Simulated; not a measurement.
Entries from a set of simulations; values are calculated unless marked as measured.

```
Tc of LaB6 (Pm-3m) from its phonons
1.0
     4.15460    0.00000    0.00000
     0.00000    4.15460    0.00000
     0.00000    0.00000    4.15460
La B
1 6
Direct
  0.00000 0.00000 0.00000
  0.19978 0.50000 0.50000
  0.50000 0.19978 0.50000
  0.80022 0.50000 0.50000
  0.50000 0.80022 0.50000
  0.50000 0.50000 0.19978
  0.50000 0.50000 0.80022
# method: DFT PBE, scalar-relativistic, plane waves, PAW; PAW set soft_1
# program: unnamed code
# settings of one run: cutoff 420 eV, 6×6×6 k-mesh, Methfessel-Paxton occupations, smearing width 0.2 eV, 12×12×12 scattering mesh, 2×2×2 q-mesh, PAW set soft 1
# cost: 7 runs, 24 min in all on 8 threads of Arm Neoverse N1, shared host (the runs of this entry)
# notes: The program’s warnings: eigensolver not converged. The resistivity is not converged: the component that moves most changes by 65 % between the two finest meshes at 300 K. By the run’s own test λ is not converged in the fine mesh: it moves by 18 % between the two finest, and by up to 116 % in the other runs. The run’s transport test calls it not converged in the mesh; ρ(300 K) moves by 65 % in the component that moves most. These meshes are coarse. μ* is a typed number, phonons are harmonic, and spin fluctuations are left out; with λ this near or under μ*(1 + 0.62 λ), the formulas give Tc only to its order of magnitude, or none.
# meshes: q 2×2×2, k 6×6×6, scattering 12×12×12
# coupling constant λ: 0.208
# log mean phonon energy ħω_log: 27.2 meV
```

[Logs are printed without paths, hosts, clocks, repeated set-up lines and the standing remarks that a program may print on its own settings, such as how far it seeks lower states.]

[Hosts, paths, dates, database ids (printed as entryN), source tags and the programs' standing remarks are cut or masked in the printed files.]
